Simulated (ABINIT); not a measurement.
**ZnSe (Stilleite): G0W0 with and without spin-orbit coupling**

Aim: spinor G0W0 for ZnSe (Stilleite) beside the scalar-relativistic result.

Main program and level: ABINIT 10.8.3; PBE and many-body steps on it, plane waves.

**The experiments to reproduce.**

- Gap 2.695 ± 0.003 eV: excitonic gap from free-exciton PL, not corrected for exciton binding; photoluminescence; 300 K; bulk crystal (Bridgman-grown crystal, polished and etched) (“Alloy Disordering Effects on the Thermal Conductivity and Energy Gap Temperature Dependence of Cd1−xZnxSe Ternary Crystals Grown by the Bridgman Method”, 2023, pmc:10253836).

### Step 1. Starting point

It takes space group F-43m (No. 216, cubic). The conventional cell has a = 5.668 Å, b = 5.668 Å, c = 5.668 Å, α = 90.00°, β = 90.00°, γ = 90.00°. Nearest to Zn lie 4 Se at 2.45 Å. Nearest to Se lie 4 Zn at 2.45 Å. Farther neighbours and most contacts between anions are not listed.

The cell and positions come from the Crystallography Open Database and are kept as given unless a step says otherwise.

### Step 2. Empty states on the mesh, 4×4×4 mesh, 93 bands

This step: ABINIT 10.8.3; DFT, PBE, plane waves, norm-conserving pseudopotentials.

The sums over transitions need many empty states on a uniform mesh; this step solves for them.

run.abi reads:

```
acell 3*1.0 Angstrom
rprim 
  -0.000000000000 2.833800000000 2.833800000000
  2.833800000000 -0.000000000000 2.833800000000
  2.833800000000 2.833800000000 0.000000000000
ntypat 2
znucl 30 34
natom 2
typat 1 2
xred 
  0.000000000000 0.000000000000 0.000000000000
  0.250000000000 0.250000000000 0.250000000000
pp_dirpath "pseudos"
pseudos "Zn.upf, Se.upf"
ecut 48
ngkpt 4 4 4
nshiftk 1
shiftk 0 0 0
kptopt 1
chksymbreak 0
iscf -2
irdden 1
istwfk *1
nband 93
nbdbuf 8
tolwfr 1e-09
nstep 60
prtvol 0
indata_prefix "in"
outdata_prefix "out"
tmpdata_prefix "tmp"
```

Launch:

```console
> OMP_NUM_THREADS=1 mpirun -n 4 abinit run.abi > log
```

Numbers of over 12 decimals in the logs are rounded to 6 here.

The program printed:

```text
.Version 10.8.3 of ABINIT. v10.8.2 released Aug 2026.

 Symmetries : space group F-4 3 m (#216); Bravais cF (face-center cubic)
[... echo of the input left out ...]
== DATASET  1 ==================================================================
-   mpi_nproc: 4, omp_nthreads: 1 (-1 if OMP is not activated)

--- !DatasetInfo
iteration_state: {dtset: 1, }
dimensions: {natom: 2, nkpt: 8, mband: 93, nsppol: 1, nspinor: 1, nspden: 1, mpw: 4910, }
cutoff_energies: {ecut:  48.0, pawecutdg:  -1.0, }
[...]
2.02271    2.02271    2.02271    2.04997    2.26098    2.55794    2.55794    2.55794
   2.59708    2.59708    2.65854    2.71552    2.71552    2.71552    2.86760    2.86760
   2.86761    2.92625    2.92639    2.98316    2.98741
 prteigrs : prtvol=0 or 1, do not print more k-points.

== END DATASET(S) ==============================================================
================================================================================

 -outvars: echo values of variables after computation  --------
            nband          93
             nkpt           8
          spgroup         216
 [... the other variables as echoed above ...]

 Calculation completed.
```

The job ended after 20 s (4 MPI ranks of Arm Neoverse V2, shared host; peak memory 0.35 GiB).

This step gave:

```yaml
gap: 1.288 eV
k_of_the_valence_top: 0, 0, 0
k_of_the_conduction_bottom: 0, 0, 0
least_direct_gap: 1.288 eV
k_points_computed: 8
lowest_point_of_the_top_converged_band_above_the_valence_top: 64.5337 eV
```

On this mesh the gap is 1.288 eV.

The density comes from a self-consistent run that is not shown.

### Step 3. Screening, 4×4×4 mesh, 85 bands, screening to 133.3 eV

The RPA dielectric matrix is built and inverted for each q.

This step: RPA screening on PBE, plane waves, norm-conserving pseudopotentials.

run.abi, as its differences from that of step 2:

```diff
@@ -20,10 +20,11 @@
 chksymbreak 0
-iscf -2
-irdden 1
 istwfk *1
-nband 93
-nbdbuf 8
-tolwfr 1e-09
-nstep 60
-prtvol 0
+occopt 1
+irdwfk 1
+optdriver 3
+nband 85
+ecuteps 4.9
+inclvkb 0
+awtr 1
+symchi 1
 indata_prefix "in"
```

The program printed:

```text
.Version 10.8.3 of ABINIT. v10.8.2 released Aug 2026.

 Symmetries : space group F-4 3 m (#216); Bravais cF (face-center cubic)
[... echo of the input left out ...]
== DATASET  1 ==================================================================
-   mpi_nproc: 4, omp_nthreads: 1 (-1 if OMP is not activated)

--- !DatasetInfo
iteration_state: {dtset: 1, }
dimensions: {natom: 2, nkpt: 8, mband: 85, nsppol: 1, nspinor: 1, nspden: 1, mpw: 4910, }
cutoff_energies: {ecut:  48.0, pawecutdg:  -1.0, }
electrons: {nelect:   4.40000000E+01, charge:   0.00000000E+00, occopt:   1.00000000E+00, tsmear:   1.00000000E-02, }

 SCREENING: Calculation of the susceptibility and dielectric matrices

 Based on a program developped by R.W. Godby, V. Olevano, G. Onida, and L. Reining.
 Incorporated in ABINIT by V. Olevano, G.-M. Rignanese, and M. Torrent.
.Using double precision arithmetic ; gwpc =  8

[... cell and pseudopotentials left out ...]
--------------------------------------------------------------------------------

 ==== K-mesh for the wavefunctions ====
 Number of points in the irreducible wedge :     8
[... list of points left out ...]
 Together with 24 symmetry operations and time-reversal symmetry
 yields    64 points in the full Brillouin Zone.

 ==== Q-mesh for the screening function ====
 Number of points in the irreducible wedge :     8
[... list of points left out ...]
 Together with 24 symmetry operations and time-reversal symmetry
 yields    64 points in the full Brillouin Zone.

 setmesh: FFT mesh size selected  =    32x   32x   32
          total number of points  =        32768

 vcoul_init : cutoff-mode = AUXILIARY_FUNCTION
 q-points for optical limit:   1
     1)      0.000010    0.000020    0.000030

- screening: taking advantage of time-reversal symmetry
- Maximum band index for partially occupied states nbvw = 22
- Remaining bands to be divided among processors   nbcw = 63
- Number of bands treated by each node ~15

 Number of electrons calculated from density =   44.0000; Expected =   44.0000
 average of density, n =  0.143258
 r_s =    1.1856
 omega_plasma =   36.5103 [eV]

 calculating chi0 at frequencies [eV] :
  1    0.000000E+00    0.000000E+00
  2    0.000000E+00    3.651025E+01

--------------------------------------------------------------------------------
  q-point number  1        q = ( 0.000000, 0.000000, 0.000000) [r.l.u.]
--------------------------------------------------------------------------------
[... chi0 elements left out ...]
 For q-point:  0.000010 0.000020 0.000030
  dielectric constant =  16.8818
  dielectric constant without local fields =  18.0821

  Average fulfillment of the sum rule on Im[epsilon] for q-point    1 :     28.77  [%]
[... wings left out ...]
  q-point number  2        q = ( 0.250000, 0.000000, 0.000000) [r.l.u.]
--------------------------------------------------------------------------------
[... chi0 elements left out ...]
  Average fulfillment of the sum rule on Im[epsilon] for q-point    2 :     34.88  [%]

 [... 6 further q-points ...]
```

Run time: 26 s. Hardware: 4 MPI ranks; peak memory 1 GiB; 1.7 min of CPU time.

Numbers from this step:

* ε∞ with local fields, on this mesh, along the program's q direction: 16.88
* the same without local fields: 18.08
* plasma frequency: 36.51 eV
* plane waves in the screening matrix: 169

Local fields lower ε∞ by 7 %. On a Γ-centred mesh this coarse the value itself is usually too large, while a short band sum pulls it down.

### Step 4. Scalar-relativistic

The self-energy is evaluated for the states that the input lists, and the levels follow from it, in one-shot runs by the linearised quasiparticle equation.

This step: G0W0 on PBE, plane waves, norm-conserving pseudopotentials.

run.abi, as its differences from that of step 3:

```diff
@@ -23,8 +23,19 @@
 irdwfk 1
-optdriver 3
+optdriver 4
 nband 85
+gwcalctyp 0
+ecutsigx 48
+symsigma 1
+nkptgw 3
+kptgw 
+  0.0000000000 0.0000000000 0.0000000000
+  0.5000000000 0.0000000000 0.0000000000
+  0.5000000000 0.5000000000 0.0000000000
+bdgw 
+  20 26
+  21 25
+  21 24
 ecuteps 4.9
-inclvkb 0
-awtr 1
-symchi 1
+irdscr 1
+ppmodel 1
 indata_prefix "in"
```

The program printed:

```text
.Version 10.8.3 of ABINIT. v10.8.2 released Aug 2026.

 Symmetries : space group F-4 3 m (#216); Bravais cF (face-center cubic)
[... echo of the input left out ...]
== DATASET  1 ==================================================================
-   mpi_nproc: 4, omp_nthreads: 1 (-1 if OMP is not activated)

--- !DatasetInfo
iteration_state: {dtset: 1, }
dimensions: {natom: 2, nkpt: 8, mband: 85, nsppol: 1, nspinor: 1, nspden: 1, mpw: 4910, }
cutoff_energies: {ecut:  48.0, pawecutdg:  -1.0, }
electrons: {nelect:   4.40000000E+01, charge:   0.00000000E+00, occopt:   1.00000000E+00, tsmear:   1.00000000E-02, }

 SIGMA: Calculation of the GW corrections

 Based on a program developped by R.W. Godby, V. Olevano, G. Onida, and L. Reining.
 Incorporated in ABINIT by V. Olevano, G.-M. Rignanese, and M. Torrent.
.Using double precision arithmetic ; gwpc =  8

[... cell and pseudopotentials left out ...]
--------------------------------------------------------------------------------

 ==== K-mesh for the wavefunctions ====
 Number of points in the irreducible wedge :     8
[... list of points left out ...]
 Together with 24 symmetry operations and time-reversal symmetry
 yields    64 points in the full Brillouin Zone.

 ==== Q-mesh for screening function ====
 Number of points in the irreducible wedge :     8
[... list of points left out ...]
 Together with 24 symmetry operations and time-reversal symmetry
 yields    64 points in the full Brillouin Zone.

 vcoul_init : cutoff-mode = AUXILIARY_FUNCTION
 q-points for optical limit:   1
     1)      0.000010    0.000020    0.000030
 setmesh: FFT mesh size selected  =    48x   48x   48
          total number of points  =       110592

 Number of electrons calculated from density =   44.0000; Expected =   44.0000
 average of density, n =  0.143258
 r_s =    1.1856
 omega_plasma =   36.5103 [eV]

 === KS Band Gaps ===
  >>>> For spin  1
   Minimum direct gap =   1.2885 [eV], located at k-point      :   0.0000  0.0000  0.0000
   Fundamental gap    =   1.2885 [eV], Top of valence bands at :   0.0000  0.0000  0.0000
                                       Bottom of conduction at :   0.0000  0.0000  0.0000
 SIGMA fundamental parameters:
 PLASMON POLE MODEL  1
 number of plane-waves for SigmaX                 4909
 number of plane-waves for SigmaC and W            169
 number of plane-waves for wavefunctions          4909
 number of bands                                    85
 number of independent spin polarizations            1
 number of spinorial components                      1
 number of k-points in IBZ                           8
 number of q-points in IBZ                           8
 number of symmetry operations                      24
 number of k-points in BZ                           64
 number of q-points in BZ                           64
 number of frequencies for dSigma/dE                 9
 frequency step for dSigma/dE [eV]                0.25
 number of omega for Sigma on real axis              0
 max omega for Sigma on real axis  [eV]           0.00
 zcut for avoiding poles [eV]                     0.10

 EPSILON^-1 parameters (SCR file):
 dimension of the eps^-1 matrix on file            169
 dimension of the eps^-1 matrix used               169
 number of plane-waves for wavefunctions          4909
 number of bands                                    85
 number of q-points in IBZ                           8
 number of frequencies                               2
 number of real frequencies                          1
 number of imag frequencies                          1

 matrix elements of self-energy operator (all in [eV])

 Perturbative Calculation

--- !SelfEnergy_ee
iteration_state: {dtset: 1, }
kpoint     : [   0.000,    0.000,    0.000, ]
spin       : 1
KS_gap     :    1.289
QP_gap     :    1.981
Delta_QP_KS:    0.692
data: !SigmaeeData |
     Band     E0 <VxcDFT>   SigX SigC(E0)      Z dSigC/dE  Sig(E)    E-E0       E
       20   4.164 -17.093 -19.827   2.223   0.804  -0.244 -17.504  -0.411   3.753
       21   4.164 -17.093 -19.827   2.223   0.804  -0.244 -17.504  -0.411   3.753
       22   4.164 -17.093 -19.827   2.223   0.804  -0.244 -17.504  -0.411   3.753
       23   5.453 -12.787  -8.817  -3.629   0.822  -0.217 -12.507   0.281   5.734
       24   9.979 -11.028  -6.246  -4.229   0.817  -0.224 -10.576   0.452  10.431
       25   9.979 -11.028  -6.246  -4.229   0.817  -0.224 -10.576   0.452  10.431
[...]
--- !SelfEnergy_ee
iteration_state: {dtset: 1, }
kpoint     : [   0.500,    0.000,    0.000, ]
spin       : 1
KS_gap     :    3.413
QP_gap     :    4.276
Delta_QP_KS:    0.863
data: !SigmaeeData |
     Band     E0 <VxcDFT>   SigX SigC(E0)      Z dSigC/dE  Sig(E)    E-E0       E
[...]
--- !SelfEnergy_ee
iteration_state: {dtset: 1, }
kpoint     : [   0.500,    0.500,    0.000, ]
spin       : 1
KS_gap     :    5.173
QP_gap     :    5.909
Delta_QP_KS:    0.736
data: !SigmaeeData |
     Band     E0 <VxcDFT>   SigX SigC(E0)      Z dSigC/dE  Sig(E)    E-E0       E
[...]
22   1.982 -13.926 -17.230   2.450   0.797  -0.254 -14.607  -0.681   1.301
       23   7.155  -9.890  -6.165  -3.658   0.830  -0.205  -9.834   0.055   7.210
       24   7.631 -12.048  -7.894  -3.736   0.821  -0.217 -11.704   0.344   7.975

== END DATASET(S) ==============================================================
================================================================================

 -outvars: echo values of variables after computation  --------
           etotal      0.0000000000E+00
            nband          85
             nkpt           8
          spgroup         216
 [... the other variables as echoed above ...]

 Calculation completed.
```

Elapsed: 9 s, on 4 MPI ranks; peak memory 0.99 GiB.

Numbers from this step:

```
G0W0 gap on the points computed              : 1.981 eV
starting gap on the mesh                     : 1.288 eV
k of the valence top                         : 0, 0, 0
k of the conduction bottom                   : 0, 0, 0
Z at the valence top                         : 0.804
Z at the conduction bottom                   : 0.822
least direct G0W0 gap on the computed points : 1.981 eV
```

The gap on the mesh goes from 1.29 eV to 1.98 eV, a correction of +0.69 eV.

### Step 5. Empty states on the mesh, 4×4×4 mesh, 186 bands

This step: DFT, PBE with spin-orbit coupling, plane waves, norm-conserving pseudopotentials.

run.abi reads:

```
acell 3*1.0 Angstrom
rprim 
  -0.000000000000 2.833800000000 2.833800000000
  2.833800000000 -0.000000000000 2.833800000000
  2.833800000000 2.833800000000 0.000000000000
ntypat 2
znucl 30 34
natom 2
typat 1 2
xred 
  0.000000000000 0.000000000000 0.000000000000
  0.250000000000 0.250000000000 0.250000000000
pp_dirpath "pseudos"
pseudos "Zn.upf, Se.upf"
ecut 48
nspinor 2
ngkpt 4 4 4
nshiftk 1
shiftk 0 0 0
kptopt 1
chksymbreak 0
iscf -2
irdden 1
istwfk *1
nband 186
nbdbuf 16
tolwfr 1e-09
nstep 60
prtvol 0
indata_prefix "in"
outdata_prefix "out"
tmpdata_prefix "tmp"
```

The program printed:

```text
.Version 10.8.3 of ABINIT. v10.8.2 released Aug 2026.

 Symmetries : space group F-4 3 m (#216); Bravais cF (face-center cubic)
[... echo of the input left out ...]
== DATASET  1 ==================================================================
-   mpi_nproc: 4, omp_nthreads: 1 (-1 if OMP is not activated)

--- !DatasetInfo
iteration_state: {dtset: 1, }
dimensions: {natom: 2, nkpt: 8, mband: 186, nsppol: 1, nspinor: 2, nspden: 1, mpw: 4910, }
cutoff_energies: {ecut:  48.0, pawecutdg:  -1.0, }
[...]
2.71547    2.71547    2.71547    2.71547    2.86715    2.86716    2.86716    2.86716
   2.86881    2.86882    2.92632    2.92636    2.92645    2.92649    2.98166    2.98248
   2.98340    2.98578
 prteigrs : prtvol=0 or 1, do not print more k-points.

== END DATASET(S) ==============================================================
================================================================================

 -outvars: echo values of variables after computation  --------
            nband         186
             nkpt           8
          spgroup         216
 [... the other variables as echoed above ...]

 Calculation completed.
```

Wall time 2 min (4 MPI ranks); peak memory 0.6 GiB; 8 min of CPU time.

Numbers from this step:

| Quantity | Value |
| --- | --- |
| gap | 1.164 eV |
| k of the valence top | 0, 0, 0 |
| k of the conduction bottom | 0, 0, 0 |
| least direct gap | 1.164 eV |
| k points computed | 8 |
| lowest point of the top converged band, above the valence top | 64.4028 eV |

On this mesh the gap is 1.164 eV.

The density comes from a self-consistent run that is not shown, made with spin-orbit coupling and fully relativistic files.

### Step 6. Screening, 4×4×4 mesh, 170 bands, screening to 133.3 eV

This step: RPA screening on PBE with spin-orbit coupling, plane waves, norm-conserving pseudopotentials.

run.abi, as its differences from that of step 5:

```diff
@@ -21,10 +21,11 @@
 chksymbreak 0
-iscf -2
-irdden 1
 istwfk *1
-nband 186
-nbdbuf 16
-tolwfr 1e-09
-nstep 60
-prtvol 0
+occopt 1
+irdwfk 1
+optdriver 3
+nband 170
+ecuteps 4.9
+inclvkb 0
+awtr 1
+symchi 1
 indata_prefix "in"
```

The program printed:

```text
.Version 10.8.3 of ABINIT. v10.8.2 released Aug 2026.

 Symmetries : space group F-4 3 m (#216); Bravais cF (face-center cubic)
[... echo of the input left out ...]
== DATASET  1 ==================================================================
-   mpi_nproc: 4, omp_nthreads: 1 (-1 if OMP is not activated)

--- !DatasetInfo
iteration_state: {dtset: 1, }
dimensions: {natom: 2, nkpt: 8, mband: 170, nsppol: 1, nspinor: 2, nspden: 1, mpw: 4910, }
cutoff_energies: {ecut:  48.0, pawecutdg:  -1.0, }
electrons: {nelect:   4.40000000E+01, charge:   0.00000000E+00, occopt:   1.00000000E+00, tsmear:   1.00000000E-02, }

 SCREENING: Calculation of the susceptibility and dielectric matrices

 Based on a program developped by R.W. Godby, V. Olevano, G. Onida, and L. Reining.
 Incorporated in ABINIT by V. Olevano, G.-M. Rignanese, and M. Torrent.
.Using double precision arithmetic ; gwpc =  8

[... cell and pseudopotentials left out ...]
--------------------------------------------------------------------------------

 ==== K-mesh for the wavefunctions ====
 Number of points in the irreducible wedge :     8
[... list of points left out ...]
 Together with 24 symmetry operations and time-reversal symmetry
 yields    64 points in the full Brillouin Zone.

 ==== Q-mesh for the screening function ====
 Number of points in the irreducible wedge :     8
[... list of points left out ...]
 Together with 24 symmetry operations and time-reversal symmetry
 yields    64 points in the full Brillouin Zone.

 setmesh: FFT mesh size selected  =    32x   32x   32
          total number of points  =        32768

 vcoul_init : cutoff-mode = AUXILIARY_FUNCTION
 q-points for optical limit:   1
     1)      0.000010    0.000020    0.000030

- screening: taking advantage of time-reversal symmetry
- Maximum band index for partially occupied states nbvw = 44
- Remaining bands to be divided among processors   nbcw = 126
- Number of bands treated by each node ~31

 Number of electrons calculated from density =   44.0000; Expected =   44.0000
 average of density, n =  0.143258
 r_s =    1.1856
 omega_plasma =   36.5103 [eV]

 calculating chi0 at frequencies [eV] :
  1    0.000000E+00    0.000000E+00
  2    0.000000E+00    3.651025E+01

--------------------------------------------------------------------------------
  q-point number  1        q = ( 0.000000, 0.000000, 0.000000) [r.l.u.]
--------------------------------------------------------------------------------
[... chi0 elements left out ...]
 For q-point:  0.000010 0.000020 0.000030
  dielectric constant =  17.6254
  dielectric constant without local fields =  18.8336

  Average fulfillment of the sum rule on Im[epsilon] for q-point    1 :     28.78  [%]
[... wings left out ...]
  q-point number  2        q = ( 0.250000, 0.000000, 0.000000) [r.l.u.]
--------------------------------------------------------------------------------
[... chi0 elements left out ...]
  Average fulfillment of the sum rule on Im[epsilon] for q-point    2 :     34.95  [%]

 [... 6 further q-points ...]
```

It took 4.6 min on 4 MPI ranks; peak memory 3.1 GiB.

Numbers from this step:

```
ε∞ with local fields, on this mesh, along the program's q direction : 17.63
the same without local fields                                       : 18.83
plasma frequency                                                    : 36.51 eV
plane waves in the screening matrix                                 : 169
```

[end of part 1 of 2]

[Paths, hosts, dates, memory and timing lines, banners, echoed tables and standing remarks are left out of the program output.]

[Logs are printed without paths, hosts, clocks, repeated set-up lines and the standing remarks that a program may print on its own settings, such as how far it seeks lower states.]

[Runs of the session that timed out or met a known fault of the program may be left out.]

[Hosts, paths, dates, database ids (printed as entryN), source tags and the programs' standing remarks are cut or masked in the printed files.]

[G0W0 gaps are taken among the corrected bands and points alone; a level outside them can change the order at an edge.]

[Where the unnamed code stands beside ABINIT at settings called matched, ABINIT's density can come from a denser mesh and the files from another edition; pairs whose starting gaps differed by over 0.03 eV were left out, so agreement reads better than it is.]
